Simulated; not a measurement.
# SiC (P6_3mc): P_C, q = −1, part 2 of 2

Aim: the structure, spin and electronic states of P_C in SiC (P6_3mc) with charge −1. The model is a cell of 108 host atoms with 1 C taken out and 1 P put in.

Plane-wave PAW DFT, r2SCAN; relaxation and single points of a defect supercell at fixed charge in a uniform background.

So far: The structure; Relaxation, r2SCAN.

**2. Relaxation, r2SCAN (continued)**

Level of this step: plane-wave PAW DFT, r2SCAN; relaxation of all atoms of a defect supercell at fixed charge in a uniform background; PAW set soft_1.

The steps of the relaxation:

| step | energy less that of the first step (eV) | largest force component (eV/Å) |
| --- | --- | --- |
| 1 | 0.0000 | 10.7222 |
| 2 | -6.5734 | 2.6483 |
| 3 | -8.0985 | 0.8109 |
| 4 | -8.1791 | 0.1993 |
| 5 | -8.1840 | 0.0144 |
| 6 | -8.1840 | 0.0143 |

The atoms that moved most (Å, from the sites as typed, ahead of the random displacement):

| atom | dx | dy | dz | length |
| --- | --- | --- | --- | --- |
| Si51 | 0.008 | -0.003 | 0.285 | 0.285 |
| Si53 | -0.212 | -0.114 | -0.088 | 0.256 |
| Si101 | -0.009 | 0.237 | -0.088 | 0.253 |
| Si89 | 0.182 | -0.107 | -0.085 | 0.227 |
| C56 | -0.051 | 0.000 | -0.045 | 0.069 |
| C104 | -0.026 | 0.043 | -0.045 | 0.068 |
| C93 | 0.040 | 0.014 | 0.051 | 0.066 |
| C45 | 0.009 | -0.038 | 0.051 | 0.064 |

The largest force component ends at 0.0143 eV/Å, within the tolerance of 0.02 eV/Å. The energy fell by 8.18 eV, counted from the randomly displaced start.

Neighbours of P59 at the end:

| atom | distance (Å) |
| --- | --- |
| Si89 | 2.137 |
| Si53 | 2.141 |
| Si101 | 2.142 |
| Si51 | 2.150 |
| C71 | 3.103 |
| C23 | 3.103 |
| C57 | 3.107 |
| C11 | 3.113 |
| C107 | 3.113 |
| C47 | 3.118 |
| C95 | 3.119 |
| C45 | 3.128 |
| C93 | 3.132 |
| C92 | 3.148 |
| C56 | 3.164 |
| C104 | 3.166 |

**3. Levels and charges at this geometry**

The relaxed structure is kept and the sampling changed to a 2×2×2 shifted mesh. This run also reports how far each state near the gap is spread, and the spin density at the nuclei.

The sampling is now a 2×2×2 shifted mesh.

Contents of qm1_M2.point/input.yaml:

```yaml
crystal:
  checkpoint: "../qm1_M2.relax.run"
  host: checkpoint
total_charge: -1
basis:
  ecutwfc: 500
  xc_grid: 2
hamiltonian:
  xc: r2scan
  pseudopotentials: { kind: paw, paw: { folder: soft_1 } }
kpoints:
  mp_grid: { grid: [2, 2, 2], shift: [0.5, 0.5, 0.5] }
magnetization:
  spin_polarized: true
  initial_magnetization: 2
  spin_locking: { lock_magnetization: hard }
scf:
  occupations: { method: fermi_dirac, width: 0.01 }
  max_iter: 100
output:
  forces: true
  eigenvalues: true
  charged_corrections:
    epsilon: [7.09, 7.09, 7.35]
    static_epsilon: [10.43, 10.43, 10.95]
    defect_position: [0.555556, 0.444444, 0.541528]
  eigenstates: { localisation: true }
  populations: true
  efg: {}
checkpoint:
  read: "../qm1_M2.relax.run"
  write: "../qm1_M2.point.run"
  compress: false
  write_wavefunctions: false
  write_every: 100000
```

On the command line:

```bash
$ dft run input.yaml --threads 4 --pin off --max-ram 15073MiB --backend cpu --events-out ev --progress --plain --runs-dir out
```

Numbers of over 12 decimals in the logs are rounded to 6 here.

The program printed:

```text
[...]
crystal.checkpoint: the structure is that of <dir>, a `relax` run, at its step 6: its result, under r2scan at a charge of -1 e; 108 atoms read, 0 with a starting moment; crystal.structure_sha256 for this input is
[...]
Crystal: 108 atoms, lattice volume = 1116.095 Å³
Basis set: ecut = 500 eV, 28399 PW (Γ), exchange–correlation on 144×144×240 points (8 copies of the dense FFT grid, shifted against one another)
Bands: 326, of which v1, the nominal top of the filled ones, is band 217 counted from 1 (216 counted from 0)
Symmetry: 1 space group operations
[...]
k-points: 4 of 8 (time reversal used)
[...]
Stability of the state it starts from, as read at its close in the collinear treatment: not read, because the mixer in use, unlike msr1, does not test its closes by its own steps (another_mixer); its run was given moments
Starting moments: Σ|m| = 2 μB on 108 of 108 sites; this step starts from the density that it was given
[...]
SCF iter  11: F=-48623.938799 eV  HF=-48623.938799 eV  |F-HF|=1.30e-9  |Δ(HF+E_count)|=   3.23e-9  Δρ=5.71e-7 (↑5.71e-7 ↓5.41e-7)  dr2=1.10e-8  dr2_τ=5.08e-11  dr2_m=3.38e-10  M=2.000 μB ∫|m|=2.064 μB  ethr=8.04e-12  ⟨swp⟩=3.0  Hψ=5814  notcnv=0
SCF 1 converged in 11 iterations: F = -48623.938799 eV  dr2 = 1.10e-8
[...]
this state was not tested for a lower state beside it, because the mixer in use, unlike msr1, does not test its closes by its own steps (another_mixer; see scf.mixing.algorithm and scf.lower_state_search)
SCF converged after 11 iterations
Magnetization: 2.0000 μB (218.0000 up, 216.0000 down)
Absolute magnetization: 2.0705 μB (∫|ρ↑−ρ↓|, with the PAW one-centre terms)
[...]
Per-site moments (μB) at R_I (Å): [(0.00310746, 0.775596), (0.00353309, 0.771249), (0.00684587, 0.774491), [... 105 left out ...]
Free energy (F): -48623.938799 eV
[...]
Internal energy: -48623.938799 eV  (E = F + TS)
E sigma→0 (E₀):  -48623.938799 eV
Entropy (-TS):   -0.000000 eV (-0.000 meV/atom)
Fermi energy:    12.146091 (↑ 12.356226, ↓ 10.766132) eV
[...]
--- Forces (eV/Å), atoms counted from 1 ---
  atom   1  Si     0.02482233    -0.00861932     0.07224247
  atom   2  Si    -0.07190693     0.03982568     0.02940428
  [... 8 atoms left out ...]
  atom  11  C     -0.08235250     0.06748890    -0.04594087
  [... 35 atoms left out ...]
  atom  47  C     -0.01753490     0.06768153    -0.01836686
  [... 3 atoms left out ...]
  atom  51  Si     0.02307117    -0.00714858    -0.03608546
  [... 1 atom left out ...]
  atom  53  Si     0.10142117    -0.03739246     0.03339942
  [... 5 atoms left out ...]
  atom  59  P      0.01012892     0.01056648     0.00481529
  [... 11 atoms left out ...]
  atom  71  C     -0.05389977     0.04689890    -0.02433518
  [... 17 atoms left out ...]
  atom  89  Si     0.07108355    -0.04830883     0.01653717
  [... 5 atoms left out ...]
  atom  95  C     -0.05485644    -0.00013348    -0.02537418
  [... 5 atoms left out ...]
  atom 101  Si     0.07521125    -0.07251779     0.03627162
  [... 5 atoms left out ...]
  atom 107  C     -0.08451354     0.06515490    -0.04887053
  [... 1 atom left out ...]
  max |Σ_I F_I| component: 4.38e-2 eV/Å
--- PAW observables at the nuclei: V_zz in 10²¹ V/m², potentials from the cell's mean, atoms counted from 1 ---
  [... 20 lines on atoms farther from the defect left out ...]
  atom  11  C  V_zz =    +0.590924   η = 0.8168   by run symmetry: allowed
            electrostatic potential = -418.567427 V   contact ρ = 865.651073 e/Å³   contact ρ_s (e/Å³): all electrons +0.175007, valence +0.162081
  [... 70 lines on atoms farther from the defect left out ...]
  atom  47  C  V_zz =    -0.504045   η = 0.9189   by run symmetry: allowed
[...]
atom  51  Si V_zz =    +2.991379   η = 0.0356   by run symmetry: allowed
[...]
atom  53  Si V_zz =    +2.680537   η = 0.0375   by run symmetry: allowed
[...]
atom  59  P  V_zz =    +0.196630   η = 0.2592   by run symmetry: allowed
[...]
atom  71  C  V_zz =    -0.518369   η = 0.8722   by run symmetry: allowed
[...]
atom  89  Si V_zz =    +2.478341   η = 0.0202   by run symmetry: allowed
[...]
atom  95  C  V_zz =    -0.505150   η = 0.9381   by run symmetry: allowed
[...]
atom 101  Si V_zz =    +2.674615   η = 0.0369   by run symmetry: allowed
[...]
atom 107  C  V_zz =    +0.590433   η = 0.8136   by run symmetry: allowed
[...]
F Makov-Payne    = n/a  (the rows are of the electrons' constant alone; dft place-levels tells what screens the charge)
[...]
--- Band table (eV; the first three rows and the last of 8) ---
[...]
[... further k-points left out ...]
--- Löwdin populations: 108 sites ---
  site symbol       q [e]    m [muB]
     0     Si      2.9428     0.0146
     1     Si      2.9417     0.0150
  [... 8 atoms left out ...]
    10      C      4.9810     0.0080
  [... 35 atoms left out ...]
    46      C      4.9826     0.0117
  [... 3 atoms left out ...]
    50     Si      3.1006     0.0581
  [... 1 atom left out ...]
    52     Si      3.0965     0.0387
  [... 5 atoms left out ...]
    58      P      5.0813     0.0256
  [... 11 atoms left out ...]
    70      C      4.9837     0.0125
  [... 17 atoms left out ...]
    88     Si      3.0995     0.0371
  [... 5 atoms left out ...]
    94      C      4.9827     0.0116
  [... 5 atoms left out ...]
   100     Si      3.0965     0.0387
  [... 5 atoms left out ...]
   106      C      4.9810     0.0080
  [... 1 atom left out ...]
  spilling = 0.010934 (of n_electrons = 434.000000)
```

Run time: 2.8 min. Hardware: 4 threads of Intel Xeon 6975P-C (Granite Rapids), shared host; peak memory 9.2 GiB; 11 min of CPU time.

Under r2SCAN at a 2×2×2 shifted mesh the largest force component on this structure is 0.15 eV/Å, so it isn't at rest in these settings.

From eigenstates.tsv, first k-point; energies on the run's zero. The participation number counts the atoms that a state is spread over, of 108; bands count from 0.

| spin | band | energy (eV) | occupation | participation | largest share on | share |
| --- | --- | --- | --- | --- | --- | --- |
| down | 210 | 8.752 | 1.00 | 71.6 | C34 | 0.03 |
| down | 211 | 8.887 | 1.00 | 71.7 | P59 | 0.03 |
| down | 212 | 8.995 | 1.00 | 72.5 | C79 | 0.03 |
| down | 213 | 9.016 | 1.00 | 71.1 | C93 | 0.03 |
| down | 214 | 9.107 | 1.00 | 80.7 | P59 | 0.03 |
| down | 215 | 9.238 | 1.00 | 81.3 | C57 | 0.02 |
| down | 216 | 12.217 | 0.00 | 77.9 | Si51 | 0.03 |
| down | 217 | 12.318 | 0.00 | 99.6 | P59 | 0.02 |
| down | 218 | 12.581 | 0.00 | 86.0 | Si64 | 0.02 |
| down | 219 | 12.630 | 0.00 | 95.1 | Si4 | 0.02 |
| down | 220 | 12.867 | 0.00 | 96.9 | P59 | 0.02 |
| up | 212 | 8.980 | 1.00 | 72.6 | C79 | 0.03 |
| up | 213 | 9.000 | 1.00 | 71.3 | C93 | 0.03 |
| up | 214 | 9.090 | 1.00 | 80.9 | P59 | 0.03 |
| up | 215 | 9.224 | 1.00 | 81.2 | C57 | 0.02 |
| up | 216 | 12.069 | 1.00 | 69.3 | Si51 | 0.04 |
| up | 217 | 12.219 | 1.00 | 97.3 | P59 | 0.02 |
| up | 218 | 12.492 | 0.00 | 81.3 | Si64 | 0.02 |
| up | 219 | 12.538 | 0.00 | 91.3 | Si4 | 0.02 |
| up | 220 | 12.780 | 0.00 | 94.4 | P59 | 0.02 |
| up | 221 | 13.291 | 0.00 | 94.8 | Si89 | 0.02 |
| up | 222 | 13.338 | 0.00 | 86.0 | Si89 | 0.03 |

Under r2SCAN at the first k-point of a 2×2×2 shifted mesh, the highest filled state is spin up, spread over 97 of 108 atoms, and the lowest empty one, 0.00 eV below it, is spin down, spread over 78 of 108 atoms.

Valence electrons by atom (Löwdin), nearest atoms first, with the excess over far atoms of the same element, which can also hold differences between inequivalent host sites (the log counts sites from 0):

| atom | distance from the centre (Å) | electrons | excess |
| --- | --- | --- | --- |
| P59 | 0.03 | 5.081 | - |
| Si89 | 2.11 | 3.100 | 0.147 |
| Si101 | 2.14 | 3.096 | 0.144 |
| Si53 | 2.14 | 3.096 | 0.144 |
| Si51 | 2.17 | 3.101 | 0.148 |
| C95 | 3.10 | 4.983 | -0.003 |
| C47 | 3.11 | 4.983 | -0.003 |
| C107 | 3.11 | 4.981 | -0.005 |

The atoms' spheres hold 0.40 of the 2 μB, none over 0.02 μB.

Contact couplings A = (2/3) μ0 ge μB gN μN ρs / (2S h), for each element's most abundant magnetic isotope:

| atom | isotope | distance from the centre (Å) | contact spin density (e/Å³) | A (MHz) |
| --- | --- | --- | --- | --- |
| P59 | 31P | 0.03 | 0.719 | 96.5 |
| C71 | 13C | 3.11 | 0.237 | 19.7 |
| C23 | 13C | 3.12 | 0.237 | 19.7 |
| C81 | 13C | 4.37 | 0.219 | 18.2 |
| C105 | 13C | 4.35 | 0.215 | 17.9 |
| C9 | 13C | 4.35 | 0.214 | 17.9 |
| C47 | 13C | 3.11 | 0.212 | 17.7 |
| C95 | 13C | 3.10 | 0.211 | 17.6 |
| Si50 | 29Si | 3.16 | 0.244 | -16.0 |
| C93 | 13C | 3.15 | 0.187 | 15.6 |

From the caveats of place-levels on the r2SCAN run of this state at a 2×2×2 shifted mesh, each cut to its opening words:

- charge −1 (2 μB): it parts from the run at its places by a charge that spreads by about 3.6 Å along one vector (1.4 Å or more is wide), by its potential at epsilon [7.09, 7.09, [...]
- charge −1 (2 μB): its alignment with the host at atomic sites is doubtful: the mean over the far sites moves by -0.1423 eV from their farther parts to their nearer, more than [...]
- charge −1 (2 μB): its sublattices stand up to 0.0344 Å off the host's, which by the two runs' forces adds about +0.03 eV to its energy against the host's, and moves the band [...]
- charge −1 (2 μB): its moments are held at its close (magnetization.spin_locking), by a field of 0.075 eV a Bohr magneton, and its energy and levels are of the state that this [...]
- charge −1 (2 μB): flagged: stability check not made

**4. What came out**

```
charge                                                                 : −1
total moment                                                           : 2.00 μB, locked in the input
energy over the lowest state of this charge, uncorrected               : 0.06 eV
energy gained in the first finished relaxation of this state as set up : 8.18 eV, from the randomly displaced start
largest displacement from the ideal sites                              : 0.29 Å
neighbours of P59                                                      : Si 2.14, Si 2.14, Si 2.14, Si 2.15, C 3.10, C 3.10, C 3.11, C 3.11, C 3.11, C 3.12, C 3.12, C 3.13, C 3.13, C 3.15 Å
move of P59 off its site                                               : 0.03 Å
highest filled state at the first k-point                              : spin up, spread over 97 of 108 atoms
lowest empty state at the first k-point                                : 0.00 eV below it, spin down, spread over 78 of 108 atoms
```

At charge −1 the cell relaxes by 8.18 eV from its start (a figure that depends in part on that start) in its first finished relaxation; after the last one (r2SCAN) atoms stand up to 0.29 Å from the ideal sites; at the first k-point the highest filled state is spread over 97 of 108 atoms and the lowest empty one lies 0.00 eV below it. place-levels (r2SCAN) holds charge −1 at 0 μB (lowest) and 2 μB (0.06 eV over the lowest), and puts (0/−1) at 2.43 eV (with band filling) above the valence top, with a gap of 2.37 eV. Another run of this charge, with another spin or start, lies 0.06 eV lower under r2SCAN at a 2×2×2 shifted mesh, a margin that sampling or further relaxation can turn. The energy fell by 8.184 eV from the randomly displaced start; against the sites as typed, Si51 ends farthest off, by 0.29 Å. Under r2SCAN the spin or a carrier reads as spread out; as far as it is, those hyperfine couplings shrink as the cell grows and aren't those of a centre alone. Limits: r2SCAN makes the gap too small and tends to spread out bound carriers; force components of up to 0.15 eV/Å remain in a run at the final settings.

[Logs are printed without paths, hosts, clocks, repeated set-up lines and the standing remarks that a program may print on its own settings, such as how far it seeks lower states.]

[Hosts, paths, dates, database ids (printed as entryN), source tags and the programs' standing remarks are cut or masked in the printed files.]

[A defect's name tells the site on which it was built; relaxed atoms can leave that site.]

[For some hosts the program warned that the k-mesh of the response run may be too coarse for force constants and the static dielectric constant; such warnings are not shown here.]
